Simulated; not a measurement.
# YbMn2Si2: parallel and opposed starts, part 2 of 2

Wanted: the moments of YbMn2Si2 and the energy of each order that was tried.

Plane-wave spin-polarised DFT; first run at PBE with U = 6 eV on Yb f; each input names its own settings.

So far, largest site moment (μB): step 2 (order 1, typed as ferro +++) 1.92; step 3 (start 2: antiferro q=(1/2,1/2,1/2) +−+−−+) 2.01; step 4 (order 3, typed as antiferro q=(0,0,1/2) +−+−+−) 1.84.

## 5. Order 4, typed as antiferro q=(0,1/2,0) +−+−−+

Level of this step: PBE with U = 6 eV on Yb f; plane-wave spin-polarised DFT, collinear, default PAW files, self-consistent single point.

The density is converged from the given moments; the state reached depends on that start.

To compare like with like, the orbital state of the lowest run so far is carried over.

This order needs a doubled cell of 10 atoms.

This run holds the same structure in another cell (b 5.870 → 11.740 Å, c 11.740 → 5.870 Å).

The input, input.yaml:

```yaml
crystal:
  lattice:
    - [-1.96476, 1.96476, 5.171]
    - [3.92952, -3.92952, 10.342]
    - [1.96476, 1.96476, -5.171]
  atoms:
    - { symbol: Yb, position: [0.0, 0.0, 0.0], spin: 1.0 }
    - { symbol: Yb, position: [0.0, 0.5, 0.0], spin: -1.0 }
    - { symbol: Mn, position: [0.75, 0.125, 0.5], spin: 3.5 }
    - { symbol: Mn, position: [0.75, 0.625, 0.5], spin: -3.5 }
    - { symbol: Mn, position: [0.25, 0.375, 0.5], spin: -3.5 }
    - { symbol: Mn, position: [0.25, 0.875, 0.5], spin: 3.5 }
    - { symbol: Si, position: [0.623263, 0.3116315, 0.0] }
    - { symbol: Si, position: [0.623263, 0.8116315, 0.0] }
    - { symbol: Si, position: [0.376737, 0.1883685, 0.0] }
    - { symbol: Si, position: [0.376737, 0.6883685, 0.0] }
magnetization:
  spin_polarized: true
kpoints:
  mp_grid: { grid: [12, 6, 12] }
hamiltonian:
  xc: pbe
  hubbard:
    occupation_matrices:
      a0_more:
        matrix:
          - [0.9947, 0.0, 0.0, 0.0, 0.0, 0.0, 0.0]
          - [0.0, 0.9877, 0.0, 0.0, 0.0, -0.0031, 0.0]
          - [0.0, 0.0, 0.9877, 0.0, 0.0, 0.0, 0.0031]
          - [0.0, 0.0, 0.0, 0.988, 0.0, 0.0, 0.0]
          - [0.0, 0.0, 0.0, 0.0, 0.9937, 0.0, 0.0]
          - [0.0, -0.0031, 0.0, 0.0, 0.0, 0.9913, 0.0]
          - [0.0, 0.0, 0.0031, 0.0, 0.0, 0.0, 0.9913]
      a0_less:
        matrix:
          - [0.9958, 0.0, 0.0, 0.0, 0.0, 0.0, 0.0]
          - [0.0, 0.9916, 0.0, 0.0, 0.0, -0.0029, 0.0]
          - [0.0, 0.0, 0.9916, 0.0, 0.0, 0.0, 0.0029]
          - [0.0, 0.0, 0.0, 0.9889, 0.0, 0.0, 0.0]
          - [0.0, 0.0, 0.0, 0.0, 0.9922, 0.0, 0.0]
          - [0.0, -0.0029, 0.0, 0.0, 0.0, 0.9924, 0.0]
          - [0.0, 0.0, 0.0029, 0.0, 0.0, 0.0, 0.9924]
    sites:
      - { site: 0, l: f, u_eff: 6.0, starting_ns: [{ spin: up, occupation_matrix: a0_more }, { spin: down, occupation_matrix: a0_less }] }
      - { site: 1, l: f, u_eff: 6.0, starting_ns: [{ spin: up, occupation_matrix: a0_less }, { spin: down, occupation_matrix: a0_more }] }
scf:
  occupations: { method: fermi_dirac, width: 0.1 }
  lower_state_search: "off"
checkpoint:
  write: ground.run
  compress: false
  write_wavefunctions: false
  write_every: 100000
```

Launch:

```console
dft run input.yaml --threads 4 --pin off --max-ram 8192MiB --backend cpu --events-out ev --progress --plain --runs-dir out
```

Numbers of over 12 decimals in the logs are rounded to 6 here.

Log:

```text
[...]
Crystal: 10 atoms, lattice volume = 159.692 Å³
Basis set: ecut = 420 eV, 3131 PW (Γ), FFT grids on a1+a3, a2+2a3, a3
Bands: 84, of which v1, the nominal top of the filled ones, is band 62 counted from 1 (61 counted from 0)
Symmetry: 4 space group operations
[...]
k-points: 242 of 864
[...]
Starting moments: Σ|m| = 16 μB on 6 of 10 sites
[...]
Free energy (F): -45732.154751 eV
[...]
Internal energy: -45731.886686 eV  (E = F + TS)
E sigma→0 (E₀):  -45732.020718 eV
Entropy (-TS):   -0.268065 eV (-26.807 meV/atom)
Fermi energy:    13.451953 eV
[...]
--- Specified on-site occupations, and those of the state reported ---
  electrons in the specified blocks: 27.7586 specified, 27.7610 found
[...]
Occupation matrices written to <dir>
[key lines of the parts left out:]
SCF converged after 19 iterations
Magnetization: 0.0000 μB (62.0000 up, 62.0000 down)
```

The job ended after 97 s (4 threads of Arm Neoverse V2, shared host; peak memory 4.4 GiB).

The run ends antiferromagnetic, with moments up to 1.96 μB; some typed moments fell under 0.15 μB, 29.6 meV an atom above the first run in free energy.

## 6. Run 5 (antiferro q=(1/2,1/2,1/2) +−+−+−)

The shells start from the occupation matrices of the lowest run so far, in the hope that the orders share one orbital state.

This order needs a doubled cell of 10 atoms.

input.yaml, the sections that differ from step 5:

```yaml
crystal:
  lattice:
    - [-3.92952, 3.92952, 10.342]
    - [0.0, 0.0, 10.342]
    - [0.0, 3.92952, 0.0]
  atoms:
    - { symbol: Yb, position: [0.0, 0.0, 0.0], spin: 1.0 }
    - { symbol: Yb, position: [0.5, 0.0, 0.0], spin: -1.0 }
    - { symbol: Mn, position: [0.0, 0.25, 0.5], spin: 3.5 }
    - { symbol: Mn, position: [0.5, 0.25, 0.5], spin: -3.5 }
    - { symbol: Mn, position: [0.5, 0.75, 0.5], spin: 3.5 }
    - { symbol: Mn, position: [0.0, 0.75, 0.5], spin: -3.5 }
    - { symbol: Si, position: [0.0, 0.623263, 0.0] }
    - { symbol: Si, position: [0.5, 0.623263, 0.0] }
    - { symbol: Si, position: [0.0, 0.376737, 0.0] }
    - { symbol: Si, position: [0.5, 0.376737, 0.0] }
kpoints:
  mp_grid: { grid: [6, 12, 12] }
# magnetization, hamiltonian, scf, checkpoint: as in step 5
```

Log:

```text
[...]
Crystal: 10 atoms, lattice volume = 159.692 Å³
Basis set: ecut = 420 eV, 3139 PW (Γ)
Bands: 84, of which v1, the nominal top of the filled ones, is band 62 counted from 1 (61 counted from 0)
Symmetry: 8 space group operations
[...]
k-points: 100 of 864 (time reversal used)
[...]
Starting moments: Σ|m| = 16 μB on 6 of 10 sites
[...]
Free energy (F): -45732.492345 eV
[...]
Internal energy: -45732.307660 eV  (E = F + TS)
E sigma→0 (E₀):  -45732.400002 eV
Entropy (-TS):   -0.184685 eV (-18.469 meV/atom)
Fermi energy:    13.443527 eV
[...]
--- Specified on-site occupations, and those of the state reported ---
  electrons in the specified blocks: 27.7586 specified, 27.7626 found
[...]
Occupation matrices written to <dir>
[key lines of the parts left out:]
SCF converged after 18 iterations
Magnetization: 0.0000 μB (62.0000 up, 62.0000 down)
```

It took 71 s on 4 threads; peak memory 2.1 GiB.

The run ends antiferromagnetic, with moments up to 1.93 μB; some typed moments fell under 0.15 μB, 4.11 meV an atom below the first run in free energy.

## 7. Start 6: ferri +−−

To compare like with like, the orbital state of the lowest run so far is carried over.

The input, input.yaml:

```yaml
crystal:
  lattice:
    - [-1.96476, 1.96476, 5.171]
    - [1.96476, -1.96476, 5.171]
    - [1.96476, 1.96476, -5.171]
  atoms:
    - { symbol: Yb, position: [0.0, 0.0, 0.0], spin: 1.0 }
    - { symbol: Mn, position: [0.75, 0.25, 0.5], spin: -3.5 }
    - { symbol: Mn, position: [0.25, 0.75, 0.5], spin: -3.5 }
    - { symbol: Si, position: [0.623263, 0.623263, 0.0] }
    - { symbol: Si, position: [0.376737, 0.376737, 0.0] }
magnetization:
  spin_polarized: true
kpoints:
  mp_grid: { grid: [12, 12, 12] }
hamiltonian:
  xc: pbe
  hubbard:
    occupation_matrices:
      a0_more:
        matrix:
          - [0.9955, 0.0, 0.0, 0.0, 0.0, 0.0, 0.0]
          - [0.0, 0.9901, 0.0, 0.0, 0.0, -0.0031, 0.0]
          - [0.0, 0.0, 0.9901, 0.0, 0.0, 0.0, 0.0031]
          - [0.0, 0.0, 0.0, 0.9884, 0.0, 0.0, 0.0]
          - [0.0, 0.0, 0.0, 0.0, 0.9927, 0.0, 0.0]
          - [0.0, -0.0031, 0.0, 0.0, 0.0, 0.992, 0.0]
          - [0.0, 0.0, 0.0031, 0.0, 0.0, 0.0, 0.992]
      a0_less:
        matrix:
          - [0.9955, 0.0, 0.0, 0.0, 0.0, 0.0, 0.0]
          - [0.0, 0.9901, 0.0, 0.0, 0.0, -0.0031, 0.0]
          - [0.0, 0.0, 0.9901, 0.0, 0.0, 0.0, 0.0031]
          - [0.0, 0.0, 0.0, 0.9884, 0.0, 0.0, 0.0]
          - [0.0, 0.0, 0.0, 0.0, 0.9927, 0.0, 0.0]
          - [0.0, -0.0031, 0.0, 0.0, 0.0, 0.992, 0.0]
          - [0.0, 0.0, 0.0031, 0.0, 0.0, 0.0, 0.992]
    sites:
      - { site: 0, l: f, u_eff: 6.0, starting_ns: [{ spin: up, occupation_matrix: a0_more }, { spin: down, occupation_matrix: a0_less }] }
scf:
  occupations: { method: fermi_dirac, width: 0.1 }
  lower_state_search: "off"
checkpoint:
  write: ground.run
  compress: false
  write_wavefunctions: false
  write_every: 100000
```

Log:

```text
[...]
Crystal: 5 atoms, lattice volume = 79.846 Å³
Basis set: ecut = 420 eV, 1581 PW (Γ), FFT grids on a1+a3, a2+a3, a3
Bands: 42, of which v1, the nominal top of the filled ones, is band 31 counted from 1 (30 counted from 0)
Symmetry: 16 space group operations
[...]
k-points: 163 of 1728
[...]
Starting moments: Σ|m| = 8 μB on 3 of 5 sites
[...]
Free energy (F): -22866.225600 eV
[...]
Internal energy: -22866.118646 eV  (E = F + TS)
E sigma→0 (E₀):  -22866.172123 eV
Entropy (-TS):   -0.106955 eV (-21.391 meV/atom)
Fermi energy:    13.452170 eV
[...]
--- Specified on-site occupations, and those of the state reported ---
  electrons in the specified blocks: 13.8816 specified, 13.8794 found
[...]
Occupation matrices written to <dir>
[key lines of the parts left out:]
SCF converged after 19 iterations
Magnetization: -3.8054 μB (29.0973 up, 32.9027 down)
```

The job ended after 28 s (4 threads; peak memory 1.1 GiB; 1.8 min of CPU time).

The run ends ferromagnetic, with moments up to 1.92 μB; some typed moments fell under 0.15 μB.

## 8. Run 7 (ferro +++)

An open shell under U can end in several orbital states, so this order is run again from the occupation matrices of the lowest run so far.

Edit input.yaml of step 7 so:

```diff
@@ -7,4 +7,4 @@
     - { symbol: Yb, position: [0.0, 0.0, 0.0], spin: 1.0 }
-    - { symbol: Mn, position: [0.75, 0.25, 0.5], spin: -3.5 }
-    - { symbol: Mn, position: [0.25, 0.75, 0.5], spin: -3.5 }
+    - { symbol: Mn, position: [0.75, 0.25, 0.5], spin: 3.5 }
+    - { symbol: Mn, position: [0.25, 0.75, 0.5], spin: 3.5 }
     - { symbol: Si, position: [0.623263, 0.623263, 0.0] }
```

Log:

```text
[...]
Crystal: 5 atoms, lattice volume = 79.846 Å³
Basis set: ecut = 420 eV, 1581 PW (Γ), FFT grids on a1+a3, a2+a3, a3
Bands: 42, of which v1, the nominal top of the filled ones, is band 31 counted from 1 (30 counted from 0)
Symmetry: 16 space group operations
[...]
k-points: 163 of 1728
[...]
Starting moments: Σ|m| = 8 μB on 3 of 5 sites
[...]
Free energy (F): -22866.225600 eV
[...]
Internal energy: -22866.118645 eV  (E = F + TS)
E sigma→0 (E₀):  -22866.172123 eV
Entropy (-TS):   -0.106955 eV (-21.391 meV/atom)
Fermi energy:    13.452168 eV
[...]
--- Specified on-site occupations, and those of the state reported ---
  electrons in the specified blocks: 13.8816 specified, 13.8794 found
[...]
Occupation matrices written to <dir>
[key lines of the parts left out:]
SCF converged after 18 iterations
Magnetization: 3.8054 μB (32.9027 up, 29.0973 down)
```

The job ended after 23 s (4 threads; peak memory 1.1 GiB).

The run ends ferromagnetic, with moments up to 1.92 μB; some typed moments fell under 0.15 μB.

It ends on the same state as the earlier run of this order.

## 9. Run 8 (antiferro q=(0,1/2,0) +−+−−+)

An open shell under U can end in several orbital states, so this order is run again from the occupation matrices of the lowest run so far.

Edit input.yaml of step 8 so:

```diff
@@ -3,3 +3,3 @@
     - [-1.96476, 1.96476, 5.171]
-    - [1.96476, -1.96476, 5.171]
+    - [3.92952, -3.92952, 10.342]
     - [1.96476, 1.96476, -5.171]
@@ -7,6 +7,11 @@
     - { symbol: Yb, position: [0.0, 0.0, 0.0], spin: 1.0 }
-    - { symbol: Mn, position: [0.75, 0.25, 0.5], spin: 3.5 }
-    - { symbol: Mn, position: [0.25, 0.75, 0.5], spin: 3.5 }
-    - { symbol: Si, position: [0.623263, 0.623263, 0.0] }
-    - { symbol: Si, position: [0.376737, 0.376737, 0.0] }
+    - { symbol: Yb, position: [0.0, 0.5, 0.0], spin: -1.0 }
+    - { symbol: Mn, position: [0.75, 0.125, 0.5], spin: 3.5 }
+    - { symbol: Mn, position: [0.75, 0.625, 0.5], spin: -3.5 }
+    - { symbol: Mn, position: [0.25, 0.375, 0.5], spin: -3.5 }
+    - { symbol: Mn, position: [0.25, 0.875, 0.5], spin: 3.5 }
+    - { symbol: Si, position: [0.623263, 0.3116315, 0.0] }
+    - { symbol: Si, position: [0.623263, 0.8116315, 0.0] }
+    - { symbol: Si, position: [0.376737, 0.1883685, 0.0] }
+    - { symbol: Si, position: [0.376737, 0.6883685, 0.0] }
 magnetization:
@@ -14,3 +19,3 @@
 kpoints:
-  mp_grid: { grid: [12, 12, 12] }
+  mp_grid: { grid: [12, 6, 12] }
 hamiltonian:
@@ -39,2 +44,3 @@
       - { site: 0, l: f, u_eff: 6.0, starting_ns: [{ spin: up, occupation_matrix: a0_more }, { spin: down, occupation_matrix: a0_less }] }
+      - { site: 1, l: f, u_eff: 6.0, starting_ns: [{ spin: up, occupation_matrix: a0_less }, { spin: down, occupation_matrix: a0_more }] }
 scf:
```

Log:

```text
[...]
Crystal: 10 atoms, lattice volume = 159.692 Å³
Basis set: ecut = 420 eV, 3131 PW (Γ), FFT grids on a1+a3, a2+2a3, a3
Bands: 84, of which v1, the nominal top of the filled ones, is band 62 counted from 1 (61 counted from 0)
Symmetry: 4 space group operations
[...]
k-points: 242 of 864
[...]
Starting moments: Σ|m| = 16 μB on 6 of 10 sites
[...]
Free energy (F): -45732.154751 eV
[...]
Internal energy: -45731.886686 eV  (E = F + TS)
E sigma→0 (E₀):  -45732.020718 eV
Entropy (-TS):   -0.268065 eV (-26.807 meV/atom)
Fermi energy:    13.451953 eV
[...]
--- Specified on-site occupations, and those of the state reported ---
  electrons in the specified blocks: 27.7632 specified, 27.7610 found
[...]
Occupation matrices written to <dir>
[key lines of the parts left out:]
SCF converged after 19 iterations
Magnetization: 0.0000 μB (62.0000 up, 62.0000 down)
```

The job ended after 98 s (4 threads; peak memory 4.4 GiB; 6.5 min of CPU time).

The run ends antiferromagnetic, with moments up to 1.96 μB; some typed moments fell under 0.15 μB, 29.6 meV an atom above the first run in free energy.

It ends on the same state as the earlier run of this order.

## 10. Start 9: antiferro q=(1/2,1/2,1/2) +−+−−+

The same order again, its shells started from the orbital state of the lowest run.

input.yaml, the sections that differ from step 9:

```yaml
crystal:
  lattice:
    - [-3.92952, 3.92952, 10.342]
    - [0.0, 0.0, 10.342]
    - [0.0, 3.92952, 0.0]
  atoms:
    - { symbol: Yb, position: [0.0, 0.0, 0.0], spin: 1.0 }
    - { symbol: Yb, position: [0.5, 0.0, 0.0], spin: -1.0 }
    - { symbol: Mn, position: [0.0, 0.25, 0.5], spin: 3.5 }
    - { symbol: Mn, position: [0.5, 0.25, 0.5], spin: -3.5 }
    - { symbol: Mn, position: [0.5, 0.75, 0.5], spin: -3.5 }
    - { symbol: Mn, position: [0.0, 0.75, 0.5], spin: 3.5 }
    - { symbol: Si, position: [0.0, 0.623263, 0.0] }
    - { symbol: Si, position: [0.5, 0.623263, 0.0] }
    - { symbol: Si, position: [0.0, 0.376737, 0.0] }
    - { symbol: Si, position: [0.5, 0.376737, 0.0] }
kpoints:
  mp_grid: { grid: [6, 12, 12] }
# magnetization, hamiltonian, scf, checkpoint: as in step 9
```

Log:

```text
[...]
Crystal: 10 atoms, lattice volume = 159.692 Å³
Basis set: ecut = 420 eV, 3139 PW (Γ)
Bands: 84, of which v1, the nominal top of the filled ones, is band 62 counted from 1 (61 counted from 0)
Symmetry: 8 space group operations
[...]
k-points: 172 of 864
[...]
Starting moments: Σ|m| = 16 μB on 6 of 10 sites
[...]
Free energy (F): -45731.972591 eV
[...]
Internal energy: -45731.682377 eV  (E = F + TS)
E sigma→0 (E₀):  -45731.827484 eV
Entropy (-TS):   -0.290214 eV (-29.021 meV/atom)
Fermi energy:    13.527073 eV
[...]
--- Specified on-site occupations, and those of the state reported ---
  electrons in the specified blocks: 27.7632 specified, 27.7738 found
[...]
Occupation matrices written to <dir>
[key lines of the parts left out:]
SCF converged after 19 iterations
Magnetization: 0.0000 μB (62.0000 up, 62.0000 down)
```

Run time: 70 s. Hardware: 4 threads; peak memory 3.4 GiB.

The run ends antiferromagnetic, with moments up to 2.01 μB; some typed moments fell under 0.15 μB, 47.9 meV an atom above the first run in free energy.

It ends on the same state as the earlier run of this order.

## 11. Start 10: antiferro q=(0,0,1/2) +−+−+−

The same order again, its shells started from the orbital state of the lowest run.

input.yaml, the sections that differ from step 10:

```yaml
crystal:
  lattice:
    - [-1.96476, 1.96476, 5.171]
    - [1.96476, -1.96476, 5.171]
    - [3.92952, 3.92952, -10.342]
  atoms:
    - { symbol: Yb, position: [0.0, 0.0, 0.0], spin: 1.0 }
    - { symbol: Yb, position: [0.0, 0.0, 0.5], spin: -1.0 }
    - { symbol: Mn, position: [0.75, 0.25, 0.25], spin: 3.5 }
    - { symbol: Mn, position: [0.75, 0.25, 0.75], spin: -3.5 }
    - { symbol: Mn, position: [0.25, 0.75, 0.25], spin: 3.5 }
    - { symbol: Mn, position: [0.25, 0.75, 0.75], spin: -3.5 }
    - { symbol: Si, position: [0.623263, 0.623263, 0.0] }
    - { symbol: Si, position: [0.623263, 0.623263, 0.5] }
    - { symbol: Si, position: [0.376737, 0.376737, 0.0] }
    - { symbol: Si, position: [0.376737, 0.376737, 0.5] }
kpoints:
  mp_grid: { grid: [12, 12, 6] }
# magnetization, hamiltonian, scf, checkpoint: as in step 10
```

Log:

```text
[...]
Crystal: 10 atoms, lattice volume = 159.692 Å³
Basis set: ecut = 420 eV, 3139 PW (Γ), FFT grids on a1+a2+a3, a2, −a1+a2
Bands: 84, of which v1, the nominal top of the filled ones, is band 62 counted from 1 (61 counted from 0)
Symmetry: 4 space group operations
[...]
k-points: 154 of 864 (time reversal used)
[...]
Free energy (F): -45731.932415 eV
[...]
Internal energy: -45731.600673 eV  (E = F + TS)
E sigma→0 (E₀):  -45731.766544 eV
Entropy (-TS):   -0.331742 eV (-33.174 meV/atom)
Fermi energy:    13.435092 eV
[...]
--- Specified on-site occupations, and those of the state reported ---
  electrons in the specified blocks: 27.7632 specified, 27.7547 found
[...]
Occupation matrices written to <dir>
[key lines of the parts left out:]
SCF converged after 19 iterations
Magnetization: 0.0000 μB (62.0000 up, 62.0000 down)
```

It took 1.8 min on 4 threads; peak memory 2.9 GiB.

The run ends antiferromagnetic, with moments up to 1.84 μB; some typed moments fell under 0.15 μB, 51.9 meV an atom above the first run in free energy.

It ends on the same state as the earlier run of this order.

## 12. Ranking

Lowest of the starts tried; no proof of the ground state; magnetic atoms are those with over 0.25 μB in the lowest state with moments; «order kept» is no where a typed moment turned over or fell under 0.15 μB. Ranking, by row:

```csv
typed order,final state,order kept,energy over the lowest (meV an atom),energy (meV a magnetic atom),largest moment (μB),net moment (μB a cell),atoms
"antiferro q=(1/2,1/2,1/2) +-+-+-",antiferromagnetic,no,0,0,1.93,0,10
ferri +--,ferromagnetic,no,4.114,10.29,1.919,-3.805,5
ferro +++,ferromagnetic,no,4.114,10.29,1.919,3.805,5
"antiferro q=(0,1/2,0) +-+--+",antiferromagnetic,no,33.76,84.4,1.964,0,10
"antiferro q=(1/2,1/2,1/2) +-+--+",antiferromagnetic,no,51.98,129.9,2.008,0,10
"antiferro q=(0,0,1/2) +-+-+-",antiferromagnetic,no,55.99,140,1.836,0,10
```

## 13. What came out

```
lowest state found                : antiferromagnetic (typed antiferro q=(1/2,1/2,1/2) +−+−+−)
largest site moment in that state : 1.93 μB
net moment a cell in that state   : 0 μB
next state                        : ferromagnetic, 10.3 meV a magnetic atom higher
```

In words: Of the runs that finished, the antiferromagnetic state from the start «antiferro q=(1/2,1/2,1/2) +−+−+−» lies lowest, with moments up to 1.93 μB, 10 meV a magnetic atom below the next, a ferromagnetic state. These are free energies at a smearing of 0.1 eV; extrapolated to zero width the step to the next state is 13.9 meV a magnetic atom.

To bear in mind: Only free energies at a smearing of 0.1 eV are compared; with states at the Fermi level the differences shift at zero width. Only 5 distinct collinear end states were compared; further patterns, canted and longer-period orders are not in the ranking. The cell is a computed entry of a database, at its computed volume; whether it is the phase that this substance takes at low temperature was not checked, so the results belong to this structure alone. The program's own search for lower states was off in the run that this rests on. Compounds of Ce, Sm and Yb can be of mixed valence; a U then imposes a local moment that the real crystal need not have.

[Logs and program files are shortened in this print: banners, set-up blocks, solver, clock and traceback lines can be left out without a mark of their own.]

[Logs are printed without paths, hosts, clocks, repeated set-up lines and the standing remarks that a program may print on its own settings, such as how far it seeks lower states.]

[Hosts, paths, dates, database ids (printed as entryN), source tags and the programs' standing remarks are cut or masked in the printed files.]

[Where a cell is said to come from a database of computed structures, the database is the Materials Project.]
